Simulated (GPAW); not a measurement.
# Collinear magnetic orders of NaCrO2 with GPAW

A self-consistent run ends on one state, which hangs on the start. Several orders of NaCrO2 are started in GPAW and their energies compared.

Method: PBE with U = 3.5 eV on Cr d; plane waves with GPAW's PAW setups, scalar-relativistic, in GPAW 26.7.0.

## (1) Starting point

The structure is trigonal, space group R-3m (No. 166). The conventional cell has a = 2.973 Å, b = 2.973 Å, c = 15.965 Å, α = 90.00°, β = 90.00°, γ = 120.00°. Nearest to Na lie 6 O at 2.35 Å. Nearest to Cr lie 6 O at 2.01 Å. Nearest to O lie 3 Cr at 2.01 Å and 3 Na at 2.35 Å. Farther neighbours and most contacts between anions are not listed.

The cell comes from a database of computed structures and need not be the stable phase.

## (2) Run 1 (ferro +)

The parallel start comes first: it fits the smallest cell, keeps the most symmetry and shows whether parallel moments form. A Hubbard U of customary size acts on the open shell; it was not fitted to this crystal.

File order1.py:

```python
import json
import numpy as np
from ase import Atoms
from ase.parallel import paropen, parprint
from gpaw import GPAW

atoms = Atoms(['Na', 'Cr', 'O', 'O'],
    cell=[[1.48625, 0.858087, 5.3218],
         [-1.48625, 0.858087, 5.3218],
         [0.0, -1.716174, 5.3218]],
    scaled_positions=[[0.5, 0.5, 0.5],
         [0.0, 0.0, 0.0],
         [0.26719628, 0.26719628, 0.26719628],
         [0.73280372, 0.73280372, 0.73280372]],
    pbc=True,
    magmoms=[0.0, 3.0, 0.0, 0.0])
atoms.calc = GPAW(mode={'name': 'pw', 'ecut': 700},
    xc='PBE',
    kpts={'size': (10, 10, 10), 'gamma': True},
    occupations={'name': 'fermi-dirac', 'width': 0.05},
    convergence={'density': 1e-05, 'energy': 1e-05},
    maxiter=200,
    setups={'Cr': ':d,3.5'},
    symmetry={'tolerance': 1e-4},
    txt='order1.txt')
e = atoms.get_potential_energy(force_consistent=True)
res = {'free_energy': e, 'energy_sigma0': atoms.get_potential_energy(), 'fermi_energy': atoms.calc.get_fermi_level()}
res['moments'] = atoms.get_magnetic_moments().tolist()
res['total'] = atoms.get_magnetic_moment()
parprint('site moments (muB):', np.round(res['moments'], 3))
parprint(f"total moment: {res['total']:.3f} muB")
parprint(f'free energy: {e:.6f} eV')
atoms.calc.write('order1.gpw')
with paropen('results.json', 'w') as f:
    json.dump(res, f)
```

Started as:

```console
$ OMP_NUM_THREADS=1 mpirun -n 4 gpaw python order1.py > order1.log
```

The log of the run:

```text
UserWarning: The angles between your unit-cell vectors are 30.8, 30.8 and 30.8 degrees.  Results may be wrong!  Please Niggli-reduce your unit-cell so that the angles are closer to 90 degrees:

  from ase.build import niggli_reduce
  niggli_reduce(atoms)

UserWarning: The angles between your unit-cell vectors are 30.8, 30.8 and 30.8 degrees.  Results may be wrong!  Please Niggli-reduce your unit-cell so that the angles are closer to 90 degrees:

  from ase.build import niggli_reduce
  niggli_reduce(atoms)

UserWarning: The angles between your unit-cell vectors are 30.8, 30.8 and 30.8 degrees.  Results may be wrong!  Please Niggli-reduce your unit-cell so that the angles are closer to 90 degrees:

  from ase.build import niggli_reduce
  niggli_reduce(atoms)

UserWarning: The angles between your unit-cell vectors are 30.8, 30.8 and 30.8 degrees.  Results may be wrong!  Please Niggli-reduce your unit-cell so that the angles are closer to 90 degrees:

  from ase.build import niggli_reduce
  niggli_reduce(atoms)

site moments (muB): [-2.000e-03  2.869e+00 -1.300e-02 -1.300e-02]
total moment: 3.000 muB
free energy: -27.811737 eV

--- order1.txt ---
Input parameters:
  mode=PW(ecut=700),
  convergence={'density': 1e-05, 'energy': 1e-05},
  kpts=MonkhorstPack(size=(10, 10, 10), gamma=True),
  maxiter=200,
  occupations=Occupations(name='fermi-dirac', width=0.05),
  setups={'Cr': ':d,3.5'},
  symmetry=Symmetry(tolerance=0.0001),
  xc=XC(name='PBE')

Diagonalizing LCAO Hamiltonian
Converting LCAO to pw mode

       O

       Na

       O

       Cr

Atoms  # Å, Bohr magnetons
|   | symbol |         x |        y |         z |    initial magnetic moments |
|---|--------|-----------|----------|-----------|-----------------------------|
| 0 |     Na |  0.000000 | 0.000000 |  7.982700 | ( 0.0000,  0.0000,  0.0000) |
| 1 |     Cr |  0.000000 | 0.000000 |  0.000000 | ( 0.0000,  0.0000,  3.0000) |
| 2 |      O |  0.000000 | 0.000000 |  4.265895 | ( 0.0000,  0.0000,  0.0000) |
| 3 |      O | -0.000000 | 0.000000 | 11.699505 | ( 0.0000,  0.0000,  0.0000) |

Unit cell  # Å
| periodic |         x |         y |        z |  lengths |    angles |
|----------|-----------|-----------|----------|----------|-----------|
|      yes |  1.486250 |  0.858087 | 5.321800 | 5.591673 | 30.828638 |
|      yes | -1.486250 |  0.858087 | 5.321800 | 5.591673 | 30.828638 |
|      yes |  0.000000 | -1.716174 | 5.321800 | 5.591673 | 30.828634 |

Number of symmetries: 12

BZ-sampling:
  Number of BZ points: 1000
  Number of IBZ points: 116

  Monkhorst-Pack size: [10, 10, 10]
  Monkhorst-Pack shift: [0.05, 0.05, 0.05]

K-points  # in reciprocal-cell coordinates
|     |                                coordinates |     weight |
|-----|--------------------------------------------|------------|
|   0 | (  0.00000000,   0.00000000,   0.00000000) | 0.00100000 |
|   1 | (  0.10000000,   0.00000000,  -0.10000000) | 0.00600000 |
|   2 | (  0.10000000,   0.00000000,   0.00000000) | 0.00600000 |
|   3 | (  0.10000000,   0.10000000,  -0.10000000) | 0.00600000 |
|   4 | (  0.10000000,   0.10000000,   0.00000000) | 0.00600000 |
|   5 | (  0.10000000,   0.10000000,   0.10000000) | 0.00200000 |
|   6 | (  0.20000000,  -0.10000000,  -0.10000000) | 0.00600000 |
|   7 | (  0.20000000,   0.00000000,  -0.20000000) | 0.00600000 |
|   8 | (  0.20000000,   0.00000000,  -0.10000000) | 0.01200000 |
|   9 | (  0.20000000,   0.00000000,   0.00000000) | 0.00600000 |
| ... |                                            |            |
| 115 | (  0.50000000,   0.50000000,   0.50000000) | 0.00100000 |

Plane wave coefficients: 1743
Cutoff: 700.0 eV

Spin-components: 2 (collinear spins)
Bands:           21
Projectors:      21
Spin-degeneracy: 1
Datatype:        complex128

Parallelization:
  kpt:    4
  domain: 1
  band:   1

Density:
  Valence electrons: 25.0
  Components: 2
  Grid points: [35 35 35]
  Charge: 0.0  # |e|

Potential:
  Grid points: [35 35 35]

species:
  Na:
    name:    Sodium
    Z:       11.0
    valence: 7
    core:    4
    charge:  0.0  # [|e|]
    compensation charges:
      type: gauss
      rc: 0.37  # [Å]
      lmax: 2
    cutoffs:
      filter: 2.17  # [Å]
      core: 2.59  # [Å]
    projectors
    | kind |    occ | energy [eV] | rcut [Å] |
    |------|--------|-------------|----------|
    |   3s |  1.000 |      -2.744 |    1.201 |
    |   2p |  6.000 |     -28.672 |    1.217 |
    |   3p |  0.000 |      -0.743 |    1.217 |
    |    s |        |      24.468 |    1.201 |
    |    d |        |       0.000 |    1.238 |

    Using partial waves for Na as LCAO basis

  Cr:
    name:    Chromium
    Z:       24.0
    valence: 6
    core:    18
    charge:  0.0  # [|e|]
    Hubbard: {U: 3.5,  # eV
              l: 2,
              scale: True}
    compensation charges:
      type: gauss
      rc: 0.35  # [Å]
      lmax: 2
    cutoffs:
      filter: 2.14  # [Å]
      core: 3.04  # [Å]
    projectors
    | kind |    occ | energy [eV] | rcut [Å] |
    |------|--------|-------------|----------|
    |   4s |  1.000 |      -4.007 |    1.164 |
    |   4p |  0.000 |      -0.989 |    1.217 |
    |   3d |  5.000 |      -2.913 |    1.111 |
    |    s |        |      23.205 |    1.164 |
    |    p |        |      26.223 |    1.217 |
    |    d |        |      24.299 |    1.111 |

    Using partial waves for Cr as LCAO basis

  O:
    name:    Oxygen
    Z:       8.0
    valence: 6
    core:    2
    charge:  0.0  # [|e|]
    compensation charges:
      type: gauss
      rc: 0.21  # [Å]
      lmax: 2
    cutoffs:
      filter: 1.17  # [Å]
      core: 0.83  # [Å]
    projectors
    | kind |    occ | energy [eV] | rcut [Å] |
    |------|--------|-------------|----------|
    |   2s |  2.000 |     -23.961 |    0.688 |
    |   2p |  4.000 |      -9.029 |    0.598 |
    |    s |        |       3.251 |    0.688 |
    |    p |        |      18.182 |    0.598 |
    |    d |        |       0.000 |    0.619 |

    Using partial waves for O as LCAO basis

Reference energy: -37082.692550  # eV

eigensolver:
  PPCG
  Converge bands: occupied
  niter=2

density mixing:
  MSR1-Mixer
  Pratt-step length: 0.05
  Maximum mixing coefficient: 0.75
  Old densities: 10
  SVD Regularization: 0.005
  Good broyden scale: 1.0
  Trust region scale: 1.0
  Backstep threshold: 4.0
  History deletion threshold: 6.0
  Fourier metric: weight=20.0, sigma=0.015

occupation numbers:
  Fermi-Dirac:
    width: 0.0500  # eV

poisson solver:
  ecut: 5600.0  # eV

xc functional:
  name: PBE with 2 nearest neighbor stencil

convergence criteria:
- Maximum integral of absolute [dens]ity change: 1e-05 electrons / valence electron
- Maximum [total energy] change in last 3 cyles: 1e-05 eV / valence electron
- Maximum integral of absolute [eigenst]ate change: 4e-08 eV^2 / valence electron
maximum number of iterations: 200

SCF iterations
|iter     |      energy | eigst |  dens |  magmom |
|---------|-------------|-------|-------|---------|
|iter:   1|       0s |  -27.552342 | +0.09 |       |  +2.9915|
|iter:   2|       8s |  -27.181000 | -1.72 | -0.75 |  +2.9919|
|iter:   3|      15s |  -27.272407 | -0.70 | -0.79 |  +2.9960|
|iter:   4|      22s |  -27.689587 | -1.73 | -1.22 |  +2.9984|
|iter:   5|      30s |  -27.805672 | -2.43 | -1.62 |  +2.9999|
|iter:   6|      38s |  -27.808843 | -3.44 | -2.22 |  +3.0000|
|iter:   7|      45s |  -27.811004 | -4.24 | -2.47 |  +3.0000|
|iter:   8|      52s |  -27.811729 | -4.27 | -2.73 |  +3.0000|
|iter:   9|      60s |  -27.811736 | -5.77 | -3.46 |  +3.0000|
|iter:  10|      67s |  -27.811737c| -6.91 | -4.01 |  +3.0000|
|iter:  11|      74s |  -27.811737c| -7.67c| -4.52 |  +3.0000|
|iter:  12|      78s |  -27.811737c| -7.94c| -5.05c|  +3.0000|

Converged in 12 steps
Energy contributions relative to reference atoms: (reference = -37082.692550)

Energy contributions:
  Kinetic:          20.276057
  Coulomb:         -23.344299
  Zero:              0.577020
  External:          0.000000
  Xc:              -25.320515
  Entropy:          -0.000000
  Spinorbit:         0.000000
  ----------------------------
  Free energy:     -27.811737
  Extrapolated:    -27.811737

dipole moment: (-0.000000, -0.000000, -39.060224)  # |e|*Ang

Total magnetic moment: (0.000000, 0.000000, 3.000000)

Local magnetic moments
|        x |        y |         z |
|----------|----------|-----------|
| 0.000000 | 0.000000 | -0.001849 |  # Na   0
| 0.000000 | 0.000000 |  2.869114 |  # Cr   1
| 0.000000 | 0.000000 | -0.013224 |  # O    2
| 0.000000 | 0.000000 | -0.013224 |  # O    3

Fermi level: 6.147
Eigenvalues  # (at kpt = [0.000, 0.000, 0.000])
| band index |      eig [eV] | occ [0-1] |      eig [eV] | occ [0-1] |
|------------|---------------|-----------|---------------|-----------|
|          0 |       -16.851 |     1.000 |       -16.855 |     1.000 |
|        ... |               |           |               |           |
|          5 |        -0.993 |     1.000 |         0.312 |     1.000 |
|          6 |         0.894 |     1.000 |         2.148 |     1.000 |
|          7 |         0.894 |     1.000 |         2.148 |     1.000 |
|          8 |         2.925 |     1.000 |         3.846 |     1.000 |
|          9 |         2.931 |     1.000 |         4.185 |     1.000 |
|         10 |         3.853 |     1.000 |         4.185 |     1.000 |
|         11 |         3.966 |     1.000 |         9.797 |     0.000 |
|         12 |         4.235 |     1.000 |         9.802 |     0.000 |
|         13 |         4.235 |     1.000 |        10.011 |     0.000 |
|         14 |         9.356 |     0.000 |        10.468 |     0.000 |
|         15 |         9.358 |     0.000 |        11.199 |     0.000 |
|         16 |         9.714 |     0.000 |        11.200 |     0.000 |
|         17 |        13.523 |     0.000 |        14.109 |     0.000 |
|         18 |        15.085 |     0.000 |        16.201 |     0.000 |
|         19 |        15.350 |     0.000 |        17.049 |     0.000 |
|         20 |        15.794 |     0.000 |        17.228 |     0.000 |

Gap: 3.798 eV
Transition (v -> c):
  (s=0, k=101, n=13, [0.50, 0.40, -0.40]) -> (s=0, k=93, n=14, [0.50, 0.20, 0.20])
Direct/indirect transitions are different
Direct gap: 3.832 eV
Transition at: (s=0, k=100, n=13, [0.50, 0.30, 0.30])
```

It took 98 s on 4 MPI ranks of Intel Xeon Platinum 8488C (Sapphire Rapids), shared host; peak memory 1.3 GiB.

The program warns that the cell vectors are strongly skewed. A reduced cell would be the safer input.

Spin moment in the augmentation sphere by atom:

| atom | spin moment in the augmentation sphere (μB) |
| --- | --- |
| Na1 | 0.00 |
| Cr2 | 2.87 |
| O3 | -0.01 |
| O4 | -0.01 |

Read from the output:

* magnetization: 3 μB
* final state: ferromagnetic

After 12 cycles the largest moment stands at 2.87 μB.

## (3) Start 2: antiferro q=(1/2,1/2,1/2) +-

An opposed order shows whether the pairs that it reverses prefer unlike signs.

This order needs a doubled cell of 8 atoms. Its mesh is chosen so that both cells sample the same points.

File order2.py:

```python
import json
import numpy as np
from ase import Atoms
from ase.parallel import paropen, parprint
from gpaw import GPAW

atoms = Atoms(['Na', 'Na', 'Cr', 'Cr', 'O', 'O', 'O', 'O'],
    cell=[[2.9725, 1.716174, 10.6436],
         [0.0, 1.716174, 10.6436],
         [1.48625, -0.858087, 10.6436]],
    scaled_positions=[[0.75, 0.5, 0.5],
         [0.25, 0.5, 0.5],
         [0.0, 0.0, 0.0],
         [0.5, 0.0, 0.0],
         [0.86640186, 0.26719628, 0.26719628],
         [0.36640186, 0.26719628, 0.26719628],
         [0.63359814, 0.73280372, 0.73280372],
         [0.13359814, 0.73280372, 0.73280372]],
    pbc=True,
    magmoms=[0.0, 0.0, 3.0, -3.0, 0.0, 0.0, 0.0, 0.0])
atoms.calc = GPAW(mode={'name': 'pw', 'ecut': 700},
    xc='PBE',
    kpts={'size': (5, 10, 10), 'gamma': True},
    occupations={'name': 'fermi-dirac', 'width': 0.05},
    convergence={'density': 1e-05, 'energy': 1e-05},
    maxiter=200,
    setups={'Cr': ':d,3.5'},
    symmetry={'tolerance': 1e-4},
    txt='order2.txt')
e = atoms.get_potential_energy(force_consistent=True)
res = {'free_energy': e, 'energy_sigma0': atoms.get_potential_energy(), 'fermi_energy': atoms.calc.get_fermi_level()}
res['moments'] = atoms.get_magnetic_moments().tolist()
res['total'] = atoms.get_magnetic_moment()
parprint('site moments (muB):', np.round(res['moments'], 3))
parprint(f"total moment: {res['total']:.3f} muB")
parprint(f'free energy: {e:.6f} eV')
atoms.calc.write('order2.gpw')
with paropen('results.json', 'w') as f:
    json.dump(res, f)
```

Started as:

```console
$ OMP_NUM_THREADS=1 mpirun -n 4 gpaw python order2.py > order2.log
```

The log of the run:

```text
UserWarning: The angles between your unit-cell vectors are 15.8, 15.4 and 15.4 degrees.  Results may be wrong!  Please Niggli-reduce your unit-cell so that the angles are closer to 90 degrees:

  from ase.build import niggli_reduce
  niggli_reduce(atoms)

UserWarning: The angles between your unit-cell vectors are 15.8, 15.4 and 15.4 degrees.  Results may be wrong!  Please Niggli-reduce your unit-cell so that the angles are closer to 90 degrees:

  from ase.build import niggli_reduce
  niggli_reduce(atoms)

UserWarning: The angles between your unit-cell vectors are 15.8, 15.4 and 15.4 degrees.  Results may be wrong!  Please Niggli-reduce your unit-cell so that the angles are closer to 90 degrees:

  from ase.build import niggli_reduce
  niggli_reduce(atoms)

UserWarning: The angles between your unit-cell vectors are 15.8, 15.4 and 15.4 degrees.  Results may be wrong!  Please Niggli-reduce your unit-cell so that the angles are closer to 90 degrees:

  from ase.build import niggli_reduce
  niggli_reduce(atoms)

--- order2.txt ---
Input parameters:
  mode=PW(ecut=700),
  convergence={'density': 1e-05, 'energy': 1e-05},
  kpts=MonkhorstPack(size=(5, 10, 10), gamma=True),
  maxiter=200,
  occupations=Occupations(name='fermi-dirac', width=0.05),
  setups={'Cr': ':d,3.5'},
  symmetry=Symmetry(tolerance=0.0001),
  xc=XC(name='PBE')

Diagonalizing LCAO Hamiltonian
Converting LCAO to pw mode

                O

                Na

           O

                O

           Na

           O

           Cr

       Cr

Atoms  # Å, Bohr magnetons
|   | symbol |        x |        y |         z |    initial magnetic moments |
|---|--------|----------|----------|-----------|-----------------------------|
| 0 |     Na | 2.972500 | 1.716174 | 18.626300 | ( 0.0000,  0.0000,  0.0000) |
| 1 |     Na | 1.486250 | 0.858087 | 13.304500 | ( 0.0000,  0.0000,  0.0000) |
| 2 |     Cr | 0.000000 | 0.000000 |  0.000000 | ( 0.0000,  0.0000,  3.0000) |
| 3 |     Cr | 1.486250 | 0.858087 |  5.321800 | ( 0.0000,  0.0000, -3.0000) |
| 4 |      O | 2.972500 | 1.716174 | 14.909495 | ( 0.0000,  0.0000,  0.0000) |
| 5 |      O | 1.486250 | 0.858087 |  9.587695 | ( 0.0000,  0.0000,  0.0000) |
| 6 |      O | 2.972500 | 1.716174 | 22.343105 | ( 0.0000,  0.0000,  0.0000) |
| 7 |      O | 1.486250 | 0.858087 | 17.021305 | ( 0.0000,  0.0000,  0.0000) |

Number of symmetries: 4

BZ-sampling:
  Number of BZ points: 500
  Number of IBZ points: 141

  Monkhorst-Pack size: [5, 10, 10]
  Monkhorst-Pack shift: [0.0, 0.05, 0.05]

Plane wave coefficients: 3474
Cutoff: 700.0 eV

Spin-components: 2 (collinear spins)
Bands:           34
Projectors:      42
Spin-degeneracy: 1
Datatype:        complex128

Parallelization:
  kpt:    4
  domain: 1
  band:   1

Density:
  Valence electrons: 50.0
  Components: 2
  Grid points: [70 70 70]
  Charge: 0.0  # |e|

Potential:
  Grid points: [70 70 70]

[... setups left out ...]
Reference energy: -74165.385099  # eV

convergence criteria:
- Maximum integral of absolute [dens]ity change: 1e-05 electrons / valence electron
- Maximum [total energy] change in last 3 cyles: 1e-05 eV / valence electron
- Maximum integral of absolute [eigenst]ate change: 4e-08 eV^2 / valence electron
maximum number of iterations: 200

SCF iterations
|iter     |      energy | eigst |  dens |  magmom |
|---------|-------------|-------|-------|---------|
|iter:   1|       0s |  -55.096899 | +0.13 |       |  -0.0000|
|iter:   2|      83s |  -54.357039 | -1.44 | -0.75 |  -0.0000|
|iter:   3|     165s |  -54.515014 | -0.39 | -0.79 |  +0.0000|
|iter:   4|     250s |  -55.377515 | -1.41 | -1.21 |  -0.0000|
|iter:   5|     339s |  -55.610049 | -2.31 | -1.61 |  -0.0000|
|iter:   6|     428s |  -55.617424 | -3.18 | -2.20 |  -0.0000|
```

Wall time 13 min (4 MPI ranks); peak memory 5.9 GiB.

The run was cut off at its time limit.

The skewed cell forces a large grid; a reduced cell would run far faster.

## (4) Start 3: antiferro q=(0,0,1/2) +-

An opposed order shows whether the pairs that it reverses prefer unlike signs.

The cell is doubled to 8 atoms to hold this order. Its mesh is chosen so that both cells sample the same points.

File order3.py:

```python
import json
import numpy as np
from ase import Atoms
from ase.parallel import paropen, parprint
from gpaw import GPAW

atoms = Atoms(['Na', 'Na', 'Cr', 'Cr', 'O', 'O', 'O', 'O'],
    cell=[[1.48625, 0.858087, 5.3218],
         [-1.48625, 0.858087, 5.3218],
         [0.0, -3.432348, 10.6436]],
    scaled_positions=[[0.5, 0.5, 0.25],
         [0.5, 0.5, 0.75],
         [0.0, 0.0, 0.0],
         [0.0, 0.0, 0.5],
         [0.26719628, 0.26719628, 0.13359814],
         [0.26719628, 0.26719628, 0.63359814],
         [0.73280372, 0.73280372, 0.36640186],
         [0.73280372, 0.73280372, 0.86640186]],
    pbc=True,
    magmoms=[0.0, 0.0, 3.0, -3.0, 0.0, 0.0, 0.0, 0.0])
atoms.calc = GPAW(mode={'name': 'pw', 'ecut': 700},
    xc='PBE',
    kpts={'size': (10, 10, 5), 'gamma': True},
    occupations={'name': 'fermi-dirac', 'width': 0.05},
    convergence={'density': 1e-05, 'energy': 1e-05},
    maxiter=200,
    setups={'Cr': ':d,3.5'},
    symmetry={'tolerance': 1e-4},
    txt='order3.txt')
e = atoms.get_potential_energy(force_consistent=True)
res = {'free_energy': e, 'energy_sigma0': atoms.get_potential_energy(), 'fermi_energy': atoms.calc.get_fermi_level()}
res['moments'] = atoms.get_magnetic_moments().tolist()
res['total'] = atoms.get_magnetic_moment()
parprint('site moments (muB):', np.round(res['moments'], 3))
parprint(f"total moment: {res['total']:.3f} muB")
parprint(f'free energy: {e:.6f} eV')
atoms.calc.write('order3.gpw')
with paropen('results.json', 'w') as f:
    json.dump(res, f)
```

Started as:

```console
$ OMP_NUM_THREADS=1 mpirun -n 4 gpaw python order3.py > order3.log
```

The log of the run:

```text
UserWarning: The angles between your unit-cell vectors are 30.8, 30.8 and 30.8 degrees.  Results may be wrong!  Please Niggli-reduce your unit-cell so that the angles are closer to 90 degrees:

  from ase.build import niggli_reduce
  niggli_reduce(atoms)

[...]
|         31 |        11.041 |     0.000 |        11.041 |     0.000 |
|         32 |        11.075 |     0.000 |        11.075 |     0.000 |
|         33 |        13.785 |     0.000 |        13.785 |     0.000 |

Gap: 4.159 eV
Transition (v -> c):
  (s=1, k=140, n=24, [0.50, 0.50, 0.40]) -> (s=0, k=70, n=25, [0.30, 0.30, 0.20])
Direct/indirect transitions are different
Direct gap: 4.175 eV
Transition at: (s=1->0, k=114, n=24, [0.40, 0.40, 0.40])

[key lines of the parts left out:]
Free energy:     -55.634234
Converged in 13 steps
dipole moment: (0.000000, -0.000016, -78.163340)  # |e|*Ang
Fermi level: 6.033
```

The job ended after 6.5 min (4 MPI ranks; peak memory 2.3 GiB; 26 min of CPU time).

Spin moment in the augmentation sphere by atom:

| atom | spin moment in the augmentation sphere (μB) |
| --- | --- |
| Na1 | 0.00 |
| Na2 | 0.00 |
| Cr3 | 2.84 |
| Cr4 | -2.84 |
| O5 | 0.00 |
| O6 | 0.00 |
| O7 | 0.00 |
| O8 | 0.00 |

Read from the output:

* magnetization: 0 μB
* final state: antiferromagnetic

It lies 5.38 meV a seeded atom under the first start, and its largest moment is 2.84 μB against 2.87 μB.

[end of part 1 of 2]

[Logs and program files are shortened in this print: banners, set-up blocks, solver, clock and traceback lines can be left out without a mark of their own.]

[Logs are printed without paths, hosts, clocks, repeated set-up lines and the standing remarks that a program may print on its own settings, such as how far it seeks lower states.]

[Hosts, paths, dates, database ids (printed as entryN), source tags and the programs' standing remarks are cut or masked in the printed files.]

[Where a cell is said to come from a database of computed structures, the database is the Materials Project.]
